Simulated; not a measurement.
# Bands by layer and vacuum level of bilayer T-TiS2

Wanted: the bands by layer, the work function or ionisation potential, and valence spectra of bilayer T-TiS2.

Program: an electronic-structure code. Level of theory: DFT, PBEsol, plane-wave PAW, default files, scalar-relativistic. Results are calculated unless marked as measured.

The database entry behind the starting cell is an old determination (1949), so it need not match the best structure at ambient conditions.

**1. Starting point**

The structure is trigonal, space group P-3m1 (No. 164). Conventional cell: a = 3.412 Å, b = 3.412 Å, c = 5.695 Å, α = 90.00°, β = 90.00°, γ = 120.00°. Nearest to Ti lie 6 S at 2.43 Å. S has 3 Ti at 2.43 Å nearest. Farther neighbours and most contacts between anions are not listed.

**2. The crystal that the slab is cut from**

The crystal itself, as given and without relaxation, is the reference for what the surface changes.

input.yaml

```yaml
crystal:
  lattice:
    - [3.412, 0.0, 0.0]
    - [-1.706, 2.9548786777, 0.0]
    - [0.0, 0.0, 5.695]
  atoms:
    - { symbol: Ti, position: [0.0, 0.0, 0.0] }
    - { symbol: S, position: [0.6666666667, 0.3333333333, 0.75] }
    - { symbol: S, position: [0.3333333333, 0.6666666667, 0.25] }
kpoints:
  mp_grid: { grid: [12, 12, 6] }
scf:
  occupations: { method: fermi_dirac, width: 0.02 }
  n_extra_bands: 12
hamiltonian:
  xc: pbesol
  pseudopotentials: { kind: paw }
output:
  forces: true
  stress: true
  efg: { contact_densities: true }
  dos:
    projected: true
    de: 0.05
    e_range: [-30, 12]
    nscf_kmesh: { grid: [12, 12, 8] }
```

Launch:

```bash
dft run input.yaml --threads 4 --pin off --max-ram 10240MiB --backend cpu --events-out ev --progress --plain --runs-dir out
```

Numbers of over 12 decimals in the logs are rounded to 6 here.

The program printed:

```text
scf.n_extra_bands = 12 over 12 filled bands (N_el = 24.0): the run solves 24 bands
Engine: dft, x86_64-unknown-linux-gnu
Pseudopotentials: kind: paw
Pseudopotential: Ti, paw, valence charge 12, recommended cutoff 420 eV (normal), Ti.paw
Pseudopotential: S, paw, valence charge 6, recommended cutoff 420 eV (normal), S.paw
Functional definition: PBEsol
  exchange = pbesol_x
  correlation = pbesol_c
Crystal: 3 atoms, lattice volume = 57.417 Å³
Basis set: ecut = 420 eV, 1123 PW (Γ), exchange–correlation on 48×48×80 points (8 copies of the dense FFT grid, shifted against one another)
Bands: 24, of which v1, the nominal top of the filled ones, is band 12 counted from 1 (11 counted from 0)
Symmetry: 12 space group operations
Space group: P-3m1 (ITA 164), of the structure as read, at distance tolerance 3.9e-5 Å
k-points: 100 of 864
Non-local potential: Ti, projectors of the file, l = 0: 3, l = 1: 2, l = 2: 3, l = 3: 1
Non-local potential: S, projectors of the file, l = 0: 2, l = 1: 2, l = 2: 2
PAW form: soft (Blöchl's): semilocal exchange-correlation on the pseudo side does not see the compensation charge
PAW frozen core: Ti, regenerated for the run's functional, and the local potential with it (the file was generated under x = pbe(κ = 0.804, μ = 0.219515), c = pbe(β = 0.066725))
PAW frozen core: S, regenerated for the run's functional, and the local potential with it (the file was generated under x = pbe(κ = 0.804, μ = 0.219515), c = pbe(β = 0.066725))
PAW one-centre angular grid: Ti, 590 points (default); XC on 64 Gauss nodes
PAW one-centre angular grid: S, 110 points (default); XC on 64 Gauss nodes
Initial density: superposition of atomic densities (neutral atoms: chi_scale 0, normalization atom), corrected by the library's trained network
Initial wavefunctions: pseudopotential atomic-orbital guess
Functional: x = pbesol(κ = 0.804, μ = 0.123457), c = pbesol(β = 0.046)
SCF iter   1: F=—  HF=-4247.724565 eV  |F-HF|=—  |Δ(HF+E_count)|=         —  Δρ=4.54e-3  dr2=1.30e-2  ethr=1.77e-3  ⟨swp⟩=5.8  Hψ=11739  notcnv=0  defer=46
preconditioner: auto → Kerker (q_TF=auto, 2.359 Å⁻¹)  [metal: Δε(μ)=0.011 eV  Ē_g=11.664 eV  σ=0.020 eV  W_gap=0.14  n_scr=10 (ndim 8)  ℏωp=19.6 eV  f_vac=0.009  D(μ)=0.76/eV (n_scr^D=2)]
SCF iter   2: F=—  HF=-4247.721719 eV  |F-HF|=—  |Δ(HF+E_count)|=   2.85e-3  Δρ=2.66e-3  dr2=5.37e-3  ethr=5.41e-5  ⟨swp⟩=2.0  Hψ=3724  notcnv=0  defer=675
SCF iter   3: F=—  HF=-4247.720628 eV  |F-HF|=—  |Δ(HF+E_count)|=   1.09e-3  Δρ=5.96e-4  dr2=2.69e-4  ethr=2.24e-5  ⟨swp⟩=2.0  Hψ=2962  notcnv=0  defer=675
SCF iter   4: F=—  HF=-4247.720649 eV  |F-HF|=—  |Δ(HF+E_count)|=   2.03e-5  Δρ=1.82e-4  dr2=3.14e-5  ethr=1.12e-6  ⟨swp⟩=2.0  Hψ=2526  notcnv=0  defer=675
SCF iter   5: F=—  HF=-4247.720650 eV  |F-HF|=—  |Δ(HF+E_count)|=   1.13e-6  Δρ=4.76e-5  dr2=5.47e-6  ethr=1.31e-7  ⟨swp⟩=2.1  Hψ=2324  notcnv=0  defer=675
SCF iter   6: F=—  HF=-4247.720651 eV  |F-HF|=—  |Δ(HF+E_count)|=   7.73e-7  Δρ=2.01e-5  dr2=9.76e-7  ethr=2.28e-8  ⟨swp⟩=2.6  Hψ=2264  notcnv=0  defer=675
SCF iter   7: F=-4247.720651 eV  HF=-4247.720651 eV  |F-HF|=6.62e-10  |Δ(HF+E_count)|=   7.92e-9  Δρ=3.77e-6  dr2=1.35e-8  ethr=4.17e-10  ⟨swp⟩=7.5  Hψ=11792  notcnv=0
SCF 1 converged in 7 iterations: F = -4247.720651 eV  dr2 = 1.35e-8
  greatest PAW one-centre occupation: 0.999 electrons in one spin orbital (limit 2), on the Ti atom at site 0 (counted from 0), in its partial waves of l = 0
NSCF: frozen V_eff on 131 k-points
SCF converged after 7 iterations
Free energy (F): -4247.720651 eV
Harris-Foulkes:  -4247.720651 eV  (|F-HF|=6.62e-10)
Internal energy: -4247.719756 eV  (E = F + TS)
E sigma→0 (E₀):  -4247.720203 eV
Entropy (-TS):   -0.000895 eV (-0.298 meV/atom)
Fermi energy:    7.711776 eV
--- Per-component energies (eV) ---
  E_band       = -215.432683
  E_kinetic    = 483.720808
  E_local      = -1567.925617  (includes V_loc(G=0)·N_el)
  E_nonlocal   = 64.320691
  E_hartree    = 639.582997
  E_xc         = -289.200834
  E_vxc        = -296.577102  (∫ρ·V_xc dr)
  E_paw        = -2189.379744  (= ΣΔE_a)
  E_vpaw       = -178.139416  (= ΣTr[D̂ρ^β])
  E_aug_tail   = 0.000126  (compensation charges beyond the density's cutoff)
  E_ewald      = -1389.101467
  E_core_change = 0.263283  (= ΣΔE_core)
  E_smearing   = -0.000895  (= −TS)
  E_closure    = -0.000000  (closes the sum)
  Σ components = -4247.720651   (vs F -4247.720651, Δ=0.00e0)
--- Forces (eV/Å), atoms counted from 1 ---
  atom   1  Ti    -0.00000000     0.00000000     0.00000000
  atom   2  S      0.00000000    -0.00000000     0.28227699
  atom   3  S     -0.00000000     0.00000000    -0.28227699
  max |Σ_I F_I| component: 1.85e-17 eV/Å
--- Stress (GPa, compression-positive) ---
       -4.043500       0.000000       0.000000
        0.000000      -4.043500      -0.000000
        0.000000      -0.000000      -2.561441
  P = ⅓ Tr σ = -3.5495 GPa (-35.495 kbar)
--- PAW observables at the nuclei: V_zz in 10²¹ V/m², potentials from the cell's mean, atoms counted from 1 ---
  atom   1  Ti V_zz =    -2.082536   η = 0.0000   by run symmetry: allowed
            electrostatic potential = -2524.846431 V   contact ρ = 56639.818500 e/Å³
  atom   2  S  V_zz =    -1.069245   η = 0.0000   by run symmetry: allowed
            electrostatic potential = -1633.624057 V   contact ρ = 19702.946330 e/Å³
  atom   3  S  V_zz =    -1.069245   η = 0.0000   by run symmetry: allowed
            electrostatic potential = -1633.624057 V   contact ρ = 19702.946330 e/Å³
--- Band table (eV; the first three rows and the last of 100) ---
  k-point 0: bands = [... 8 lower, 4.9536, 7.7116, 7.8111, 7.8111, 8.1912, 8.1912, 8.5942, 11.1839, ... 8 higher]
  k-point 1: bands = [... 8 lower, 4.9646, 7.0613, 7.7644, 7.7644, 8.1871, 8.1871, 8.8889, 11.2602, ... 8 higher]
  k-point 2: bands = [... 8 lower, 4.9872, 5.9705, 7.6753, 7.6753, 8.1775, 8.1775, 9.1302, 11.4136, ... 8 higher]
  k-point 99: bands = [... 8 lower, 3.8726, 4.6646, 5.5340, 5.5340, 8.8676, 9.1666, 9.1666, 11.3775, ... 8 higher]
```

The job ended after 8.2 s (4 threads of Intel Xeon at 2.70GHz, shared host; peak memory 0.49 GiB; 20 s of CPU time).

The column dr2 measures how far the density is from self-consistency, as an energy; F and HF (Harris–Foulkes) agree once it is small.

This step gave:

| Item | Value |
| --- | --- |
| free energy | -4247.7207 eV |
| energy at zero smearing | -4247.7202 eV |
| smearing term TS | 8.95e-4 eV |
| Fermi energy | 7.712 eV |
| symmetry operations | 12 |
| pressure | -3.549 GPa |
| zero of energy | Fermi level |
| share of occupied states in no projected shell | 0.0096 of the occupied states in the window |
| DOS at the Fermi level | 0.2128 states/eV/cell |

The spectra weight each projected shell by its atomic cross section (Dirac–Hartree–Slater) and angular factor, for linear light with the analyser at 54.7° from the polarisation. Broadening, on top of any smearing of the DOS itself: a Gaussian of 0.3 eV and a Lorentzian of 0.1 eV plus 0.08 times the binding energy (full widths), Fermi edge at 300 K. Curves are cut 10 eV under the photon energy, above any shell that the free atom's threshold puts out of reach, or at the lower edge of the window: 10.9 eV at 21.2 eV, 15.2 eV at 40.8 eV, 15.2 eV at 1486.7 eV and 15.2 eV at 5950 eV. Dipole terms alone, which is rough above 3 keV; no background, satellites or final-state effects.

How the area divides among the shells (%):

```
shell  21.2 eV  40.8 eV  1486.7 eV  5950 eV
Ti 4s      0.1      0.5        2.2      4.0
Ti 3d     39.8     72.6        4.0      0.5
 S 3s      0.0     10.2       56.7     80.4
 S 3p     60.1     16.6       36.9     15.0
```

At this lattice the functional leaves a pressure of -3.5 GPa, which narrows the bands against the functional's own equilibrium. At the Fermi level the DOS is 0.21 states/eV a cell, and on the broadened curves Ti 3d holds 53 % of the total there.

**3. Relaxing the atoms**

System of this step: TiS2. The cell holds 6 atoms: 4 S and 2 Ti. Cell: a = 3.412 Å, b = 3.412 Å, c = 23.543 Å, α = 90.0°, β = 90.0°, γ = 120.0°. It derives from TiS2. How the cell was made: sheets cut from a layered crystal; 2 sheets. Regions: L1, 1 atom (1 S); L2, 1 atom (1 Ti); L3, 1 atom (1 S); rest, 3 atoms (2 S and 1 Ti). Vacuum lies along c.

Levels and vacuum steps follow bond lengths, so the atoms are relaxed first. A dispersion term is on, which sets the spacing of the sheets.

input.yaml

```yaml
crystal:
  lattice:
    - [3.412, 0.0, 0.0]
    - [-1.706, 2.954878678, 0.0]
    - [0.0, 0.0, 23.5425]
  atoms:
    - { symbol: S, position: [0.333333333, 0.666666667, 0.681427206] }
    - { symbol: Ti, position: [0.0, 0.0, 0.620951471] }
    - { symbol: S, position: [0.666666667, 0.333333333, 0.560475735] }
    - { symbol: S, position: [0.333333333, 0.666666667, 0.439524265] }
    - { symbol: Ti, position: [0.0, 0.0, 0.379048529] }
    - { symbol: S, position: [0.666666667, 0.333333333, 0.318572794] }
kpoints:
  mp_grid: { grid: [6, 6, 1] }
scf:
  occupations: { method: fermi_dirac, width: 0.02 }
  n_extra_bands: 8
hamiltonian:
  xc: pbesol
  pseudopotentials: { kind: paw }
  dispersion: d3bj
output:
  forces: true
  write_potential: true
  volumetric_format: []
relax:
  f_tol: 0.03
  max_steps: 45
```

The program printed:

```text
[...]
Crystal: 6 atoms, lattice volume = 237.357 Å³
Basis set: ecut = 420 eV, 4639 PW (Γ), exchange–correlation on 48×48×320 points (8 copies of the dense FFT grid, shifted against one another)
Bands: 32, of which v1, the nominal top of the filled ones, is band 24 counted from 1 (23 counted from 0)
Symmetry: 12 space group operations
[...]
k-points: 7 of 36
[...]
SCF iter   1: F=—  HF=-8496.923075 eV  |F-HF|=—  |Δ(HF+E_count)|=         —  Δρ=3.43e-3  dr2=4.81e-2  ethr=1.77e-3  ⟨swp⟩=9.6  Hψ=1116  notcnv=0  defer=1
[...]
SCF iter   6: F=-8496.916920 eV  HF=-8496.916919 eV  |F-HF|=3.44e-7  |Δ(HF+E_count)|=   1.03e-6  Δρ=6.65e-6  dr2=8.18e-8  ethr=5.30e-9  ⟨swp⟩=9.0  Hψ=1723  notcnv=0
SCF 1 converged in 6 iterations: F = -8496.916920 eV  dr2 = 8.18e-8
[...]
relax step   1: F+E_penalty+E_count = -8496.91691965 eV  Δ(F+E_penalty+E_count) = +0.000e0 eV  max|allowed force component| = 3.268e-1 eV/Å  Δτ_max = 0.0000 Å  (6 SCF iters, dr2 threshold 2.25e-5 eV, accepted)
[...]
iter 1 solved again at ethr=8.46e-4 eV; its pass at ethr=3.10e-3 eV (dr2=4.06e-1 eV) is discarded
[...]
SCF iter   6: F=-8496.976851 eV  HF=-8496.976850 eV  |F-HF|=4.26e-7  |Δ(HF+E_count)|=   6.96e-6  Δρ=2.30e-5  dr2=1.53e-6  ethr=1.39e-8  ⟨swp⟩=10.7  Hψ=1942  notcnv=0
SCF 2 converged in 6 iterations: F = -8496.976851 eV  dr2 = 1.53e-6
relax step   2: F+E_penalty+E_count = -8496.97685070 eV  Δ(F+E_penalty+E_count) = -5.993e-2 eV  max|allowed force component| = 3.575e-2 eV/Å  Δτ_max = 0.1941 Å  (6 SCF iters, dr2 threshold 6.68e-6 eV, accepted)
SCF iter   1: F=—  HF=-8496.979433 eV  |F-HF|=—  |Δ(HF+E_count)|=         —  Δρ=2.10e-3  dr2=1.12e-2  ethr=2.25e-4  ⟨swp⟩=3.7  Hψ=625  notcnv=0  defer=12
[...]
SCF iter   7: F=-8496.977580 eV  HF=-8496.977580 eV  |F-HF|=6.40e-9  |Δ(HF+E_count)|=   1.30e-7  Δρ=9.32e-7  dr2=2.06e-9  ethr=2.08e-10  ⟨swp⟩=10.0  Hψ=1574  notcnv=0
SCF 3 converged in 7 iterations: F = -8496.977580 eV  dr2 = 2.06e-9
relax step   3: F+E_penalty+E_count = -8496.97757992 eV  Δ(F+E_penalty+E_count) = -7.292e-4 eV  max|allowed force component| = 8.912e-3 eV/Å  Δτ_max = 0.0306 Å  (7 SCF iters, accepted)
NSCF: frozen V_eff on 7 k-points
the band table was solved once a step of the walk had ended and its energy, with any forces and stress, was formed, with the checks that follow a solve (1154 applications of the Hamiltonian). They found nothing against the state; the energy, forces and stress were not computed again (output.eigenvalues in the input reference)
WARN: The output density's exchange-correlation potential varies sharply where the density is thin. Do not read a vacuum level from v_tot or v_xc, or from such a field of the output density. On a cell that repeats whose density bears no net charge and no dipole along the vacuum's axis use v_es (v_loc + v_h of the components); under efield.dipole_correction with no amplitude use v_es + v_field, which holds any externa [...]
SCF converged after 7 iterations
Free energy (F): -8496.977580 eV
[...]
Internal energy: -8496.973878 eV  (E = F + TS)
E sigma→0 (E₀):  -8496.975729 eV
Entropy (-TS):   -0.003702 eV (-0.617 meV/atom)
Fermi energy:    0.745240 eV
[...]
--- Forces (eV/Å), atoms counted from 1 ---
  atom   1  S      0.00000000    -0.00000000    -0.00142865
  atom   2  Ti    -0.00000000     0.00000000     0.00891151
  atom   3  S     -0.00000000     0.00000000     0.00863768
  atom   4  S      0.00000000    -0.00000000    -0.00863768
  atom   5  Ti     0.00000000    -0.00000000    -0.00891151
  atom   6  S      0.00000000     0.00000000     0.00142865
  max |Σ_I F_I| component: 2.31e-18 eV/Å
--- Band table (eV; the first three rows and the last of 7) ---
  k-point 0: bands = [... 20 lower, 0.5842, 0.5842, 0.7620, 0.7620, 1.1344, 1.1344, 1.1538, 1.1538, ... 4 higher]
  k-point 1: bands = [... 20 lower, -0.4784, -0.3186, -0.1207, 0.3156, 1.2675, 1.2893, 1.9373, 1.9877, ... 4 higher]
  k-point 2: bands = [... 20 lower, -1.0699, -0.8668, -0.6211, -0.3075, 0.9068, 1.0309, 2.2064, 2.2797, ... 4 higher]
  k-point 6: bands = [... 20 lower, -1.8457, -1.6620, -1.4837, -1.4837, 1.7766, 1.8011, 2.2476, 2.2476, ... 4 higher]
--- Relaxed structure (3 steps of the walk, 3 accepted, 0 SCFs on fresh bases) ---
  F+E_penalty+E_count = -8496.97757992 eV   max|allowed force component| = 8.912e-3 eV/Å
  atoms:
    - { symbol: S, position: [0.333333, 0.666667, 0.671883] }
    - { symbol: Ti, position: [-7.351396980533248e-18, 0, 0.612641] }
    - { symbol: S, position: [0.666667, 0.333333, 0.553594] }
    - { symbol: S, position: [0.333333, 0.666667, 0.446406] }
    - { symbol: Ti, position: [7.351396980533351e-18, 0, 0.387359] }
    - { symbol: S, position: [0.666667, 0.333333, 0.328117] }
```

Wall time 7 s (4 threads); peak memory 0.61 GiB; 16 s of CPU time.

Step by step:

```
step  energy less that of the first step (eV)  largest force component (eV/Å)
   1                                   0.0000                          0.3268
   2                                  -0.0599                          0.0357
   3                                  -0.0607                          0.0089
```

Forces are held to the 12 operations that the run works with; a distortion that breaks them can't arise in this run.

The atoms that moved most (Å):

```
atom     dx     dy      dz  length
  S6  0.000  0.000   0.225   0.225
  S1  0.000  0.000  -0.225   0.225
 Ti5  0.000  0.000   0.196   0.196
 Ti2  0.000  0.000  -0.196   0.196
  S3  0.000  0.000  -0.162   0.162
  S4  0.000  0.000   0.162   0.162
```

Final coordinates:

```xyz
6
Lattice="3.4120 0.0000 0.0000 -1.7060 2.9549 0.0000 0.0000 0.0000 23.5425" Properties=species:S:1:pos:R:3
S     0.0000    1.9699   15.8178
Ti    0.0000    0.0000   14.4231
S     1.7060    0.9850   13.0330
S     0.0000    1.9699   10.5095
Ti    0.0000    0.0000    9.1194
S     1.7060    0.9850    7.7247
```

Numbers from this step:

* free energy: -8496.9776 eV
* energy at zero smearing: -8496.9757 eV
* smearing term TS: 0.003702 eV
* Fermi energy: 0.7452 eV
* work function, upper face: 5.826 eV
* work function, lower face: 5.826 eV

The relaxation ends 10 meV an atom lower, with a largest force component of 0.0089 eV/Å.

**4. Bands by layer**

This is the main run. States are solved along the surface zone's path and weighed by where they lie along the normal, since photoemission sees the top layers.

input.yaml

```yaml
crystal:
  lattice:
    - [3.4120000002, 0.0, 0.0]
    - [-1.7060000001, 2.9548786779, 0.0]
    - [0.0, 0.0, 23.5425]
  atoms:
    - { symbol: S, position: [0.3333333333, 0.6666666667, 0.6718834538] }
    - { symbol: Ti, position: [0.0, 0.0, 0.6126405966] }
    - { symbol: S, position: [0.6666666667, 0.3333333333, 0.553594496] }
    - { symbol: S, position: [0.3333333333, 0.6666666667, 0.446405504] }
    - { symbol: Ti, position: [0.0, 0.0, 0.3873594034] }
    - { symbol: S, position: [0.6666666667, 0.3333333333, 0.3281165462] }
kpoints:
  mp_grid: { grid: [12, 12, 1] }
scf:
  occupations: { method: fermi_dirac, width: 0.02 }
  n_extra_bands: 8
hamiltonian:
  xc: pbesol
  pseudopotentials: { kind: paw }
output:
  forces: true
  write_potential: true
  volumetric_format: []
  efg: { contact_densities: true }
  dos:
    projected: true
    de: 0.05
    e_range: [-30, 12]
    method: { smearing: { sigma: 0.12, scheme: gaussian } }
  eigenstates:
    kpoints:
      - [0.33333333, 0.33333333, 0.0]
      - [0.31666667, 0.31666667, 0.0]
      - [0.3, 0.3, 0.0]
      - [0.28333333, 0.28333333, 0.0]
      - [0.26666667, 0.26666667, 0.0]
      - [0.25, 0.25, 0.0]
      # [... 40 more points ...]
      - [0.36666667, 0.26666667, 0.0]
      - [0.35, 0.3, 0.0]
    e_range: [-8.0, 6.0]
    unfold:
      supercell_matrix: [[1, 0, 0], [0, 1, 0], [0, 0, 1]]
      layers:
        axis: 3
        edges: [0.158211, 0.416882, 0.416982, 0.583018, 0.583118, 0.841789]
```

The program printed:

```text
[...]
Crystal: 6 atoms, lattice volume = 237.357 Å³
Basis set: ecut = 420 eV, 4639 PW (Γ), exchange–correlation on 48×48×320 points (8 copies of the dense FFT grid, shifted against one another)
Bands: 32, of which v1, the nominal top of the filled ones, is band 24 counted from 1 (23 counted from 0)
Symmetry: 12 space group operations
[...]
k-points: 19 of 144
[...]
SCF iter   1: F=—  HF=-8495.371460 eV  |F-HF|=—  |Δ(HF+E_count)|=         —  Δρ=3.41e-3  dr2=3.39e-2  ethr=1.77e-3  ⟨swp⟩=9.2  Hψ=3150  notcnv=0  defer=1
[...]
SCF iter   8: F=-8495.365917 eV  HF=-8495.365917 eV  |F-HF|=2.54e-8  |Δ(HF+E_count)|=   1.02e-7  Δρ=1.73e-6  dr2=7.96e-9  ethr=2.08e-10  ⟨swp⟩=15.7  Hψ=4684  notcnv=0
SCF 1 converged in 8 iterations: F = -8495.365917 eV  dr2 = 7.96e-9
[...]
SCF converged after 8 iterations
Free energy (F): -8495.365917 eV
[...]
Internal energy: -8495.364662 eV  (E = F + TS)
E sigma→0 (E₀):  -8495.365289 eV
Entropy (-TS):   -0.001255 eV (-0.209 meV/atom)
Fermi energy:    0.743851 eV
[...]
--- Forces (eV/Å), atoms counted from 1 ---
  atom   1  S      0.00000000    -0.00000000     0.04986792
  atom   2  Ti     0.00000000     0.00000000     0.10106432
  atom   3  S     -0.00000000     0.00000000     0.06448799
  atom   4  S     -0.00000000    -0.00000000    -0.06448799
  atom   5  Ti    -0.00000000    -0.00000000    -0.10106432
  atom   6  S     -0.00000000     0.00000000    -0.04986792
  max |Σ_I F_I| component: 3.93e-17 eV/Å
[...]
atom   1  S  V_zz =    -2.295388   η = 0.0000   by run symmetry: allowed
            electrostatic potential = -1626.387608 V   contact ρ = 19702.413679 e/Å³
  atom   2  Ti V_zz =    -1.989451   η = 0.0000   by run symmetry: allowed
            electrostatic potential = -2517.537108 V   contact ρ = 56640.055782 e/Å³
  atom   3  S  V_zz =    -0.688209   η = 0.0000   by run symmetry: allowed
            electrostatic potential = -1626.227352 V   contact ρ = 19702.731763 e/Å³
  atom   4  S  V_zz =    -0.688209   η = 0.0000   by run symmetry: allowed
            electrostatic potential = -1626.227352 V   contact ρ = 19702.731763 e/Å³
  atom   5  Ti V_zz =    -1.989451   η = 0.0000   by run symmetry: allowed
            electrostatic potential = -2517.537108 V   contact ρ = 56640.055782 e/Å³
  atom   6  S  V_zz =    -2.295388   η = 0.0000   by run symmetry: allowed
            electrostatic potential = -1626.387608 V   contact ρ = 19702.413679 e/Å³
--- Band table (eV; the first three rows and the last of 19) ---
  k-point 0: bands = [... 20 lower, 0.5876, 0.5876, 0.7655, 0.7655, 1.1412, 1.1412, 1.1607, 1.1607, ... 4 higher]
  k-point 1: bands = [... 20 lower, 0.0708, 0.1888, 0.3539, 0.3669, 1.3135, 1.3443, 1.5133, 1.5586, ... 4 higher]
  k-point 2: bands = [... 20 lower, -0.4758, -0.3144, -0.1162, 0.3176, 1.2739, 1.2959, 1.9432, 1.9934, ... 4 higher]
  k-point 18: bands = [... 20 lower, -1.8432, -1.6575, -1.4806, -1.4806, 1.7842, 1.8087, 2.2536, 2.2536, ... 4 higher]
```

Elapsed: 14 s, on 4 threads; peak memory 0.71 GiB; 45 s of CPU time.

This step gave:

```yaml
free_energy: -8495.3659 eV
energy_at_zero_smearing: -8495.3653 eV
smearing_term_ts: 0.001255 eV
fermi_energy: 0.7439 eV
share_of_occupied_states_in_no_projected_shell: 0.0097 of the occupied states in the window
dos_at_the_fermi_level: 0.789 states/eV/cell
work_function_upper_face: 5.824 eV
work_function_lower_face: 5.824 eV
```

[end of part 1 of 3]

[Logs are printed without paths, hosts, clocks, repeated set-up lines and the standing remarks that a program may print on its own settings, such as how far it seeks lower states.]

[Hosts, paths, dates, database ids (printed as entryN), source tags and the programs' standing remarks are cut or masked in the printed files.]

[Maps of the electrostatic potential energy from the program leave out the sawtooth potential of an applied field or a dipole correction, so their vacuum need not be flat; work functions include it.]
